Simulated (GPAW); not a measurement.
### WS2 (Tungstenite): optical spectrum from first principles

Symmetry: P6_3/mmc, No. 194, hexagonal system. Conventional cell: a = 3.180 Å, b = 3.180 Å, c = 12.500 Å, α = 90.00°, β = 90.00°, γ = 120.00°. Nearest to W lie 6 S at 2.41 Å. Nearest to S lie 3 W at 2.41 Å. Farther neighbours and most contacts between anions are not listed.

```xyz
6
Lattice="3.1800 0.0000 0.0000 -1.5900 2.7540 0.0000 0.0000 0.0000 12.5000" Properties=species:S:1:pos:R:3 pbc="T T T"
W     1.5900    0.9180    9.3750
W     0.0000    1.8360    3.1250
S     1.5900    0.9180    4.6875
S     0.0000    1.8360   10.9375
S     1.5900    0.9180    1.5625
S     0.0000    1.8360    7.8125
```

```yaml
method: DFT, PBE, plane-wave PAW (GPAW data sets), scalar-relativistic, RPA, optical limit (and 2 further levels or steps)
program: GPAW 26.7.0
settings_of_one_run: response mesh 12×12×3, line width 0.15 eV, local field cutoff 50 eV, cutoff 500 eV, RPA kernel
cost: 3 runs, 3.4 min in all on 1 thread of AMD EPYC 9R45 (Zen 5), shared host (the runs of this entry)
notes: The database entry behind the starting cell differs from later determinations by our own check (an axis about 1.4 % long against later determinations). In this version of GPAW the matrix elements of the optical limit are incomplete, which can lower ε − 1 by up to a tenth where first-row anions or d states rule, and shift it by more in d metals. Excitons and phonon-assisted transitions are missing; PBE gaps are as a rule too small, which pulls the onset down and ε∞ up. Distinct maxima of Im ε, read by a parabola through the highest points, lie at 3.34 eV (16), 4.64 eV (13) and 5.96 eV (8.9) for E ∥ x. Spin-orbit coupling is left out although heavy atoms are present.
electronic_dielectric_constant_eps_infinity_mean_over_x_y_and_z_by_symmetry_where_fewer_were_run_rpa: 9.93
main_peak_of_im_epsilon_first_axis: 3.34 eV
```

At this level (PBE, RPA) WS2 has a mean ε∞ = 9.93 and n = 3.60 at 1550 nm (E ∥ x), and Im ε peaks at 3.3 eV (E ∥ x). On the mesh the gap is 1.05 eV and the least direct gap 1.74 eV, so on this mesh the band edges lie at different points.

[Machine, clock and banner lines and Python warnings are left out of the logs.]

[Logs are printed without paths, hosts, clocks, repeated set-up lines and the standing remarks that a program may print on its own settings, such as how far it seeks lower states.]

[Hosts, paths, dates, database ids (printed as entryN), source tags and the programs' standing remarks are cut or masked in the printed files.]
